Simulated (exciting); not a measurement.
Consider MgTe, space group F-43m.

```xyz
2
Lattice="0.0000 3.2320 3.2320 3.2320 0.0000 3.2320 3.2320 3.2320 0.0000" Properties=species:S:1:pos:R:3 pbc="T T T"
Te    1.6160    1.6160    1.6160
Mg    0.0000    0.0000    0.0000
```

Absorber: atom 2, with 4 Te at 2.80 Å (tetrahedral, site symmetry -43m). Method: exciting, all-electron LAPW+lo, PBEsol, exchange and screened direct term (singlet BSE), 4×4×4 shifted k points, 25 conduction bands, |G+q| up to 3 bohr⁻¹, full RPA screening with nempty = 50, Lorentzian half width 0.45 eV.

Question: Predict the Mg K near-edge structure at this level.

Bound core exciton? Undecided on this mesh: the first bright state (over 5 % of the brightest) lies at 0.04 eV from the Kohn–Sham onset and at -0.54 eV from the lowest bare transition of its own mesh; weaker or dark states reach down to -0.94 eV. Maxima (height): 0.2 eV (1.00), 1.9 eV (0.87), 5.3 eV (0.41), 8.4 eV (0.50), 13.2 eV (0.27) and 17.3 eV (0.23).

Energy from the Kohn–Sham onset, core level to the lowest empty state found on the meshes used; Im ε in relative units:

```csv
E (eV),Im ε
-4.0,0.02
-3.5,0.03
-3.0,0.04
-2.5,0.05
-2.0,0.07
-1.5,0.10
-1.0,0.17
-0.5,0.36
0.0,0.88
0.5,0.94
1.0,0.79
1.5,0.79
2.0,0.85
2.5,0.64
3.0,0.51
3.5,0.41
4.0,0.38
4.5,0.38
5.0,0.40
5.5,0.40
6.0,0.35
6.5,0.32
7.0,0.33
7.5,0.38
8.0,0.45
8.5,0.50
9.0,0.40
9.5,0.33
10.0,0.28
10.5,0.27
11.0,0.25
11.5,0.24
12.0,0.23
12.5,0.23
13.0,0.27
13.5,0.26
14.0,0.24
14.5,0.24
15.0,0.25
15.5,0.24
16.0,0.21
16.5,0.21
17.0,0.23
17.5,0.23
18.0,0.22
18.5,0.20
19.0,0.17
19.5,0.14
```

A mesh of 64 points doesn't converge binding energies, and fine structure above the first lines is partly noise of the mesh. The kernel cutoff is low for a compact core orbital, so the effect of exchange is a lower bound. The zero comes from the unshifted 4×4×4 ground-state mesh; it is exact only where the band minimum lies on that mesh. The Kohn–Sham onset, 1254 eV, is no photon energy (tabulated edge of the element: 1303 eV): the scale needs a rigid shift. No quasiparticle correction widens the gap or stretches the bands. Vibrations and energy-dependent lifetimes are left out. The structure is a Materials Project entry, computed there, and may be a hypothetical form.

Measured cost of this study's runs, whether or not they are used above (exciting, PBEsol, LAPW, MgTe, 2 atoms, k-mesh 4×4×4), all on 4 MPI ranks of Intel Xeon at 2.50GHz (Skylake/Cascade Lake), shared host:

| run | empty bands | runs | wall time |
| --- | --- | --- | --- |
| SCF | – | 2 | 34 to 36 s each |
| core-level BSE | 25 | 1 | 18 min |

Each time is that of one step. Some steps read the files of earlier runs, which need not all be listed here.

[Banner, clock and machine lines of the logs are left out without a mark of their own.]

[Logs are printed without paths, hosts, clocks, repeated set-up lines and the standing remarks that a program may print on its own settings, such as how far it seeks lower states.]

[Hosts, paths, dates, database ids (printed as entryN), source tags and the programs' standing remarks are cut or masked in the printed files.]
